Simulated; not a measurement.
## In2S3 (R-3c): the dielectric response by several routes

How strongly does In2S3 (R-3c) screen? Routes: perturbation theory, a sum over states and the RPA step of G0W0.

Main program and level: unnamed code; linear response on PBEsol, plane waves, PAW.

**1. Set-up**

It takes space group R-3c (No. 167, trigonal). Conventional cell: a = 6.561 Å, b = 6.561 Å, c = 17.570 Å, α = 90.00°, β = 90.00°, γ = 120.00°. Nearest to In lie 6 S at 2.55 to 2.69 Å. Nearest to S lie 4 In at 2.55 to 2.69 Å. Farther neighbours and most contacts between anions are not listed.

Structure file:

```cif
data_structure
_symmetry_space_group_name_H-M 'P 1'
_symmetry_Int_Tables_number 1
_cell_length_a 6.9749
_cell_length_b 6.9749
_cell_length_c 6.9749
_cell_angle_alpha 56.111
_cell_angle_beta 56.111
_cell_angle_gamma 56.111
_cell_volume 218.33
loop_
_atom_site_label
_atom_site_type_symbol
_atom_site_fract_x
_atom_site_fract_y
_atom_site_fract_z
_atom_site_occupancy
In1 In 0.35549 0.35549 0.35549 1
In2 In 0.14451 0.14451 0.14451 1
In3 In 0.64451 0.64451 0.64451 1
In4 In 0.85549 0.85549 0.85549 1
S5 S 0.54711 0.95289 0.25000 1
S6 S 0.25000 0.54711 0.95289 1
S7 S 0.95289 0.25000 0.54711 1
S8 S 0.45289 0.04711 0.75000 1
S9 S 0.75000 0.45289 0.04711 1
S10 S 0.04711 0.75000 0.45289 1
```

Geometry: measured cell, ions relaxed with PBEsol. The runs that relaxed it are not among those shown. The default PAW set here is soft_2. Its files were made with PBE.

**2. Response to a homogeneous field**

ε∞ sets how strongly the crystal screens. Perturbation theory gives it with local fields and without a sum over empty bands.

This step: dielectric response by perturbation theory, PBEsol, plane waves, PAW.

Contents of input.yaml:

```yaml
crystal:
  lattice:
    - [3.2805, 1.8939975581, 5.8566666667]
    - [-3.2805, 1.8939975581, 5.8566666667]
    - [0.0, -3.7879951162, 5.8566666667]
  atoms:
    - { symbol: In, position: [0.3554877276, 0.3554877276, 0.3554877276] }
    - { symbol: In, position: [0.1445122724, 0.1445122724, 0.1445122724] }
    - { symbol: In, position: [0.6445122724, 0.6445122724, 0.6445122724] }
    - { symbol: In, position: [0.8554877276, 0.8554877276, 0.8554877276] }
    - { symbol: S, position: [0.5471086967, 0.9528913033, 0.25] }
    - { symbol: S, position: [0.25, 0.5471086967, 0.9528913033] }
    - { symbol: S, position: [0.9528913033, 0.25, 0.5471086967] }
    - { symbol: S, position: [0.4528913033, 0.0471086967, 0.75] }
    - { symbol: S, position: [0.75, 0.4528913033, 0.0471086967] }
    - { symbol: S, position: [0.0471086967, 0.75, 0.4528913033] }
kpoints:
  mp_grid: { grid: [4, 4, 4] }
hamiltonian:
  xc: pbesol
scf:
  occupations: { method: fixed }
dielectric: {}
```

Launch:

```console
> dft run input.yaml --threads 3 --pin off --max-ram 92160MiB --backend cuda --events-out ev --progress --plain --runs-dir out --devices 1 --max-vram 13GiB
```

Numbers of over 12 decimals in the logs are rounded to 6 here.

The log of the run:

```text
GPUs: using 1 of 1 available (devices: 1).
Engine: dft, x86_64-unknown-linux-gnu
Pseudopotentials: kind: paw
Pseudopotential: In, paw, valence charge 13, recommended cutoff 420 eV (normal), In.paw
Pseudopotential: S, paw, valence charge 6, recommended cutoff 420 eV (normal), S.paw
Functional definition: PBEsol
  exchange = pbesol_x
  correlation = pbesol_c
device memory: the entry about to start is reckoned to put 3.6 GiB on a device that reports 56.9 GiB free (of which the cap on the GPU budget leaves the run 13.0 GiB)
GPU FFT provider: cuFFT
GPU libraries: cuBLAS 13.8.2, cuFFT 12.4.0, cuSOLVER 12.3.4
Crystal: 10 atoms, lattice volume = 218.334 Å³
Basis set: ecut = 420 eV, 4243 PW (Γ), exchange–correlation on 96×96×96 points (8 copies of the dense FFT grid, shifted against one another)
Bands: 54, of which v1, the nominal top of the filled ones, is band 44 counted from 1 (43 counted from 0)
Symmetry: 12 space group operations
k-points: 24 of 64 (irreducible under 2 space group operations, time reversal used)
Non-local potential: In, projectors of the file, l = 0: 2, l = 1: 2, l = 2: 2, l = 3: 2
Non-local potential: S, projectors of the file, l = 0: 2, l = 1: 2, l = 2: 2
PAW form: soft (Blöchl's): semilocal exchange-correlation on the pseudo side does not see the compensation charge
PAW frozen core: In, regenerated for the run's functional, and the local potential with it (the file was generated under x = pbe(κ = 0.804, μ = 0.219515), c = pbe(β = 0.066725))
PAW frozen core: S, regenerated for the run's functional, and the local potential with it (the file was generated under x = pbe(κ = 0.804, μ = 0.219515), c = pbe(β = 0.066725))
PAW one-centre angular grid: In, 590 points (default); XC on 64 Gauss nodes
PAW one-centre angular grid: S, 110 points (default); XC on 64 Gauss nodes
Initial density: superposition of atomic densities (neutral atoms: chi_scale 0, normalization atom), corrected by the library's trained network
Initial wavefunctions: pseudopotential atomic-orbital guess
GPU buffer pool allocated for 110592 grid points (all kernels)
GPU transforms: local potential and band sums: pruned to the plane-wave sphere, on 48×48×48
Functional: x = pbesol(κ = 0.804, μ = 0.123457), c = pbesol(β = 0.046)
SCF iter   1: F=—  HF=-27416.771103 eV  |F-HF|=—  |Δ(HF+E_count)|=         —  Δρ=5.53e-3  dr2=8.72e-2  ethr=1.77e-3  ⟨swp⟩=5.1  Hψ=4190  notcnv=0  defer=180
preconditioner: auto → Resta (q_TF=auto, 2.345 Å⁻¹)  ε∞=4.2  [insulator: Δε(μ)=0.499 eV  Ē_g=13.271 eV  n_scr=58 (ndim 8)  ℏωp=23.6 eV  f_vac=0.018  ε∞_Penn≈4.2]
SCF iter   2: F=—  HF=-27416.747738 eV  |F-HF|=—  |Δ(HF+E_count)|=   2.34e-2  Δρ=2.20e-3  dr2=1.26e-2  ethr=9.91e-5  ⟨swp⟩=2.8  Hψ=2063  notcnv=0  defer=192
SCF iter   3: F=—  HF=-27416.744802 eV  |F-HF|=—  |Δ(HF+E_count)|=   2.94e-3  Δρ=4.52e-4  dr2=3.45e-4  ethr=1.43e-5  ⟨swp⟩=3.1  Hψ=2306  notcnv=0  defer=192
SCF iter   4: F=—  HF=-27416.744774 eV  |F-HF|=—  |Δ(HF+E_count)|=   2.75e-5  Δρ=1.34e-4  dr2=4.36e-5  ethr=3.92e-7  ⟨swp⟩=3.0  Hψ=2565  notcnv=0  defer=192
SCF iter   5: F=—  HF=-27416.744776 eV  |F-HF|=—  |Δ(HF+E_count)|=   2.09e-6  Δρ=3.22e-5  dr2=2.92e-6  ethr=4.95e-8  ⟨swp⟩=2.1  Hψ=2077  notcnv=0  defer=132
SCF iter   6: F=—  HF=-27416.745048 eV  |F-HF|=—  |Δ(HF+E_count)|=   2.71e-4  Δρ=6.93e-6  dr2=1.11e-7  ethr=3.32e-9  ⟨swp⟩=2.0  Hψ=2306  notcnv=0  defer=110
SCF iter   7: F=—  HF=-27416.745048 eV  |F-HF|=—  |Δ(HF+E_count)|=   1.25e-7  Δρ=1.41e-6  dr2=6.31e-9  ethr=1.26e-10  ⟨swp⟩=2.0  Hψ=2205  notcnv=0  defer=110
SCF iter   8: F=—  HF=-27416.745048 eV  |F-HF|=—  |Δ(HF+E_count)|=   7.15e-9  Δρ=4.65e-7  dr2=6.15e-10  ethr=7.17e-12  ⟨swp⟩=2.0  Hψ=2256  notcnv=0  defer=110
SCF iter   9: F=-27416.745048 eV  HF=-27416.745048 eV  |F-HF|=4.00e-11  |Δ(HF+E_count)|=  3.02e-10  Δρ=1.81e-7  dr2=9.29e-11  ethr=1.00e-12  ⟨swp⟩=12.2  Hψ=5430  notcnv=0
SCF 1 converged in 9 iterations: F = -27416.745048 eV  dr2 = 9.29e-11
  greatest PAW one-centre occupation: 0.985 electrons in one spin orbital (limit 2), on the In atom at site 3 (counted from 0), in its partial waves of l = 2
the response reads at least the filled bands of the reference SCF and the lowest empty band at each k-point, and that SCF's band table does not vouch for those bands. The notice of the band table in this run's record says why
device memory: the entry about to start is reckoned to put 1.2 GiB on a device that reports 66.7 GiB free (of which the cap on the GPU budget leaves the run 12.9 GiB)
NSCF: frozen V_eff on 1 k-points
device memory: the entry about to start is reckoned to put 1.3 GiB on a device that reports 66.2 GiB free (of which the cap on the GPU budget leaves the run 12.9 GiB)
NSCF: frozen V_eff on 1 k-points
device memory: the entry about to start is reckoned to put 1.2 GiB on a device that reports 66.0 GiB free (of which the cap on the GPU budget leaves the run 12.9 GiB)
NSCF: frozen V_eff on 1 k-points
device memory: the entry about to start is reckoned to put 1.2 GiB on a device that reports 64.5 GiB free (of which the cap on the GPU budget leaves the run 12.9 GiB)
NSCF: frozen V_eff on 1 k-points
device memory: the entry about to start is reckoned to put 1.2 GiB on a device that reports 64.5 GiB free (of which the cap on the GPU budget leaves the run 12.9 GiB)
NSCF: frozen V_eff on 1 k-points
device memory: the entry about to start is reckoned to put 0.1 GiB (of the 0.2 GiB reckoned in all, the device holds 0.1 GiB already) on a device that reports 64.5 GiB free (of which the cap on the GPU budget leaves the run 12.9 GiB)
device memory: the entry about to start is reckoned to put 2.8 GiB (of the 2.9 GiB reckoned in all, the device holds 0.1 GiB already) on a device that reports 64.5 GiB free (of which the cap on the GPU budget leaves the run 12.9 GiB)
DFPT response loops at Γ: preconditioner auto → Resta (q_TF=auto, 2.345 Å⁻¹)  ε∞=10.3 (no band partly filled); β = 1.00, the filter's whole step (`scf.mixing.beta` (0.50) is not read by the response loops at its default; to damp them type it under 1.00, their step now; it binds the ground state too); Broyden in place of MSR1
── the response to a field inside a basis, on 8×8×8 k-points: an SCF that follows is theirs, and a resumed run solves both again ──
device memory: the entry about to start is reckoned to put 0.8 GiB on a device that reports 42.4 GiB free (of which the cap on the GPU budget leaves the run 12.9 GiB)
GPU FFT provider: cuFFT
GPU libraries: cuBLAS 13.8.2, cuFFT 12.4.0, cuSOLVER 12.3.4
Bands: 45, of which v1, the nominal top of the filled ones, is band 44 counted from 1 (43 counted from 0)
k-points: 60
Initial density: handed on by an earlier stage of this run
Initial wavefunctions: pseudopotential atomic-orbital guess (no wavefunctions were taken with the density)
GPU buffer pool allocated for 110592 grid points (all kernels)
GPU transforms: band sums: pruned to the plane-wave sphere, on 48×48×48
Eigensolver: Dense (60 Hₖ)
SCF iter   1: F=—  HF=-27416.409876 eV  |F-HF|=—  |Δ(HF+E_count)|=         —  Δρ=4.68e-4  dr2=1.77e-4  ethr=1.00e-1
preconditioner: auto → Resta (q_TF=auto, 2.345 Å⁻¹)  ε∞=5.6  [insulator: Δε(μ)=0.585 eV  Ē_g=11.030 eV  n_scr=58 (ndim 8)  ℏωp=23.6 eV  f_vac=0.017  ε∞_Penn≈5.6]
SCF iter   2: F=—  HF=-27416.409918 eV  |F-HF|=—  |Δ(HF+E_count)|=   4.20e-5  Δρ=2.57e-4  dr2=5.94e-5  ethr=2.01e-7
SCF iter   3: F=—  HF=-27416.409943 eV  |F-HF|=—  |Δ(HF+E_count)|=   2.53e-5  Δρ=3.23e-5  dr2=2.42e-6  ethr=6.75e-8
SCF iter   4: F=—  HF=-27416.409944 eV  |F-HF|=—  |Δ(HF+E_count)|=   4.31e-7  Δρ=7.20e-6  dr2=1.94e-7  ethr=2.75e-9
SCF iter   5: F=-27416.409944 eV  HF=-27416.409944 eV  |F-HF|=1.22e-8  |Δ(HF+E_count)|=   1.27e-7  Δρ=2.86e-6  dr2=3.15e-8  ethr=2.20e-10
SCF 1 converged in 5 iterations: F = -27416.409944 eV  dr2 = 3.15e-8
  greatest PAW one-centre occupation: 0.985 electrons in one spin orbital (limit 2), on the In atom at site 2 (counted from 0), in its partial waves of l = 2
device memory: the entry about to start is reckoned to put 0.1 GiB (of the 0.4 GiB reckoned in all, the device holds 0.4 GiB already) on a device that reports 43.9 GiB free (of which the cap on the GPU budget leaves the run 12.7 GiB)
device memory: the entry about to start is reckoned to put 5.0 GiB on a device that reports 43.9 GiB free (of which the cap on the GPU budget leaves the run 12.6 GiB)
DFPT response loops at Γ: preconditioner auto → Resta (q_TF=auto, 2.345 Å⁻¹)  ε∞=10.1 (no band partly filled); β = 1.00, the filter's whole step (`scf.mixing.beta` (0.50) is not read by the response loops at its default; to damp them type it under 1.00, their step now; it binds the ground state too); Broyden in place of MSR1
SCF converged after 9 iterations
Free energy (F): -27416.745048 eV
Harris-Foulkes:  -27416.745048 eV  (|F-HF|=4.00e-11)
Internal energy: -27416.745048 eV  (E = F + TS)
E sigma→0 (E₀):  -27416.745048 eV
Fermi energy:    6.947888 eV
--- Per-component energies (eV) ---
  E_band       = -158.179715
  E_kinetic    = 1617.359160
  E_local      = -5750.851110  (includes V_loc(G=0)·N_el)
  E_nonlocal   = 1653.487044
  E_hartree    = 2250.904008
  E_xc         = -1427.292896
  E_vxc        = -920.302001  (∫ρ·V_xc dr)
  E_paw        = -19853.650212  (= ΣΔE_a)
  E_vpaw       = -1259.681398  (= ΣTr[D̂ρ^β])
  E_aug_tail   = 0.000113  (compensation charges beyond the density's cutoff)
  E_ewald      = -5908.016460
  E_core_change = 1.315306  (= ΣΔE_core)
  E_smearing   = -0.000000  (= −TS)
  E_closure    = -0.000000  (closes the sum)
  Σ components = -27416.745048   (vs F -27416.745048, Δ=0.00e0)
--- Band table (eV; the first three rows and the last of 24) ---
  k-point 0: bands = [... 40 lower, 6.7340, 6.7340, 6.7829, 6.7829, 7.5091, 9.4150, 9.8498, 11.9438, ... 6 higher]
  k-point 1: bands = [... 40 lower, 6.3490, 6.3550, 6.8106, 6.9479, 9.0315, 9.3316, 10.1869, 10.9872, ... 6 higher]
  k-point 2: bands = [... 40 lower, 6.0271, 6.0271, 6.8278, 6.8278, 9.2685, 9.2685, 10.1824, 10.1824, ... 6 higher]
  k-point 23: bands = [... 40 lower, 6.7175, 6.7175, 6.7175, 6.7175, 9.1864, 9.1864, 10.4577, 10.4577, ... 6 higher]
--- Dielectric response (ions clamped): 3 representative field directions + reference, inside a basis on a mesh of 512 k-points (Σ response iterations 15) ---
  ε∞ (high-frequency dielectric tensor):
        9.495458    -0.000000     0.000000
       -0.000000     9.495458    -0.000000
        0.000000    -0.000000     9.257151
  Born effective charges Z* (e; rows j = field, columns β = displacement):
    site 0:
         3.88301   -0.14456   -0.00000
         0.14456    3.88301   -0.00000
         0.00000    0.00000    3.81481
    site 1:
         3.88301    0.14456   -0.00000
        -0.14456    3.88301   -0.00000
         0.00000    0.00000    3.81481
    site 2:
         3.88301   -0.14456   -0.00000
         0.14456    3.88301   -0.00000
         0.00000    0.00000    3.81481
    site 3:
         3.88301    0.14456   -0.00000
        -0.14456    3.88301   -0.00000
         0.00000    0.00000    3.81481
    site 4:
        -2.64660   -0.00000   -0.00000
         0.00000   -2.53074    0.59096
         0.00000    0.84095   -2.54320
    site 5:
        -2.55971    0.05017   -0.51179
         0.05017   -2.61764   -0.29548
        -0.72828   -0.42047   -2.54320
    site 6:
        -2.55971   -0.05017    0.51179
        -0.05017   -2.61764   -0.29548
         0.72828   -0.42047   -2.54320
    site 7:
        -2.64660   -0.00000   -0.00000
         0.00000   -2.53074    0.59096
         0.00000    0.84095   -2.54320
    site 8:
        -2.55971    0.05017   -0.51179
         0.05017   -2.61764   -0.29548
        -0.72828   -0.42047   -2.54320
    site 9:
        -2.55971   -0.05017    0.51179
        -0.05017   -2.61764   -0.29548
         0.72828   -0.42047   -2.54320
  Z* charge neutrality: 4.521e-2 e pre-enforcement
  solved inside a basis spanned on kpoints, on 8×8×8 k-points transformed towards the longest dipole: ε∞ is read to err by 5.6e-2, Z* by 2.5e-2 e (field_mesh: kpoints solves on kpoints); Z* is corrected for what the basis lacks
```

Wall time 55 s (1 × NVIDIA H100 80GB HBM3 (shared by 6 runs) with 3 threads of AMD EPYC 7R13 (Zen 3), shared host); peak memory 3.6 GiB; 93 s of CPU time.

In the SCF lines HF is the Harris–Foulkes energy and dr2 the Hartree energy of the density residual, in eV; the loop may stop once dr2 is under the threshold and the program's other checks hold. Hψ counts applications of the Hamiltonian.

This step gave:

```yaml
stated_error_of_eps_infinity: 0.056
```

One over ε∞ averages 0.11, well under the quarter of exact exchange in PBE0, which by this rule of thumb may open the gap too far.

High-frequency dielectric tensor:

```
9.50 0.00 0.00
0.00 9.50 0.00
0.00 0.00 9.26
```

Born effective charge (e), principal values of the symmetric part by kind of site:

```csv
atom,atoms with these values,low,middle,high,mean
In1,4,3.81,3.88,3.88,3.86
S5,6,-3.25,-2.65,-1.82,-2.57
```

In full for In1:

```
 3.88 -0.14  0.00
 0.14  3.88  0.00
 0.00  0.00  3.81
```

**3. Independent-particle spectrum**

The independent-particle spectrum shows where the oscillator strength lies, before excitons and local fields.

This step: independent-particle optics on PBEsol, plane waves, PAW.

Changes to input.yaml since step 2:

```diff
@@ -22,2 +22,4 @@
   occupations: { method: fixed }
-dielectric: {}
+  n_extra_bands: 149
+output:
+  optics: { e_range: [0, 25], de: 0.1, sigma: 0.2 }
```

The log of the run:

```text
[...]
GPUs: using 1 of 1 available (devices: 1).
[...]
GPU FFT provider: cuFFT
GPU libraries: cuBLAS 13.8.2, cuFFT 12.4.0, cuSOLVER 12.3.4
Crystal: 10 atoms, lattice volume = 218.334 Å³
Basis set: ecut = 420 eV, 4243 PW (Γ)
Bands: 193, of which v1, the nominal top of the filled ones, is band 44 counted from 1 (43 counted from 0)
Symmetry: 12 space group operations
[...]
k-points: 13 of 64
[...]
GPU buffer pool allocated for 110592 grid points (all kernels)
[...]
SCF iter   1: F=—  HF=-27416.775162 eV  |F-HF|=—  |Δ(HF+E_count)|=         —  Δρ=5.17e-3  dr2=7.63e-2  ethr=1.77e-3  ⟨swp⟩=4.2  Hψ=8711  notcnv=0  defer=1890
[...]
SCF iter   9: F=-27416.745158 eV  HF=-27416.745158 eV  |F-HF|=7.28e-12  |Δ(HF+E_count)|=  9.46e-11  Δρ=4.32e-8  dr2=3.53e-12  ethr=1.00e-12  ⟨swp⟩=14.1  Hψ=20983  notcnv=0
SCF 1 converged in 9 iterations: F = -27416.745158 eV  dr2 = 3.53e-12
[...]
Optics k sum: 0 of 13 k-points
Optics k sum: 1 of 13 k-points
[...]
Optics k sum: 13 of 13 k-points
[...]
SCF converged after 9 iterations
Free energy (F): -27416.745158 eV
[...]
Internal energy: -27416.745158 eV  (E = F + TS)
E sigma→0 (E₀):  -27416.745158 eV
Fermi energy:    6.947888 eV
[...]
--- Band table (eV; the first three rows and the last of 13) ---
  k-point 0: bands = [... 40 lower, 6.7340, 6.7340, 6.7829, 6.7829, 7.5091, 9.4150, 9.8498, 11.9438, ... 145 higher]
  k-point 1: bands = [... 40 lower, 6.3490, 6.3550, 6.8106, 6.9479, 9.0315, 9.3316, 10.1870, 10.9872, ... 145 higher]
  k-point 2: bands = [... 40 lower, 6.0271, 6.0271, 6.8278, 6.8278, 9.2685, 9.2685, 10.1824, 10.1824, ... 145 higher]
  k-point 12: bands = [... 40 lower, 6.7175, 6.7175, 6.7175, 6.7175, 9.1864, 9.1864, 10.4577, 10.4577, ... 145 higher]
```

It took 73 s on 1 × NVIDIA H100 80GB HBM3 (shared by 6 runs) with 3 threads; peak memory 2.1 GiB; 95 s of CPU time.

This step gave:

```
ε∞ without local fields (xx, yy, zz)                                   : 10.02, 10.02, 9.730
electrons in the f-sum (xx, yy, zz)                                    : 73.25, 73.25, 73.15
bands in the explicit sum (the static value is completed to all bands) : 193
```

The sum gives ε∞ = 10.02 and 9.73 without local fields.

The ε₂ has structure finer than the step of the table below, so its rows give means over 1 eV, whole bins alone (the curve runs from 0 to 25 eV). Peaks (eV: height): xx=yy 3.4: 13.0, 5.3: 14.2; zz 3.1: 12.3, 5.1: 11.2.

Independent particles, no local fields, Gaussian width 0.2 eV. ε₂ against photon energy; means over each step:

```csv
photon energy (eV),xx=yy,zz
1,0.585,0.521
2,1.91,2.27
3,9.31,10.6
4,10.4,8.16
5,12.0,9.71
6,9.90,8.71
7,6.54,6.43
8,4.51,5.34
9,3.46,4.49
10,2.57,2.84
11,1.78,1.78
12,1.21,1.28
13,0.830,0.899
14,0.669,0.640
15,0.506,0.480
16,0.438,0.438
17,0.372,0.375
18,0.355,0.420
19,0.449,0.474
20,0.398,0.434
21,0.330,0.301
22,0.321,0.295
23,0.273,0.272
24,0.203,0.184
```

(Continued in part 2 of 2.)

[Paths, hosts, dates, memory and timing lines, banners, echoed tables and standing remarks are left out of the program output.]

[Logs are printed without paths, hosts, clocks, repeated set-up lines and the standing remarks that a program may print on its own settings, such as how far it seeks lower states.]

[Runs of the session that timed out or met a known fault of the program may be left out.]

[Cells called generated may have been cut or substituted from an entry of the Crystallography Open Database or the Materials Project.]

[Hosts, paths, dates, database ids (printed as entryN), source tags and the programs' standing remarks are cut or masked in the printed files.]
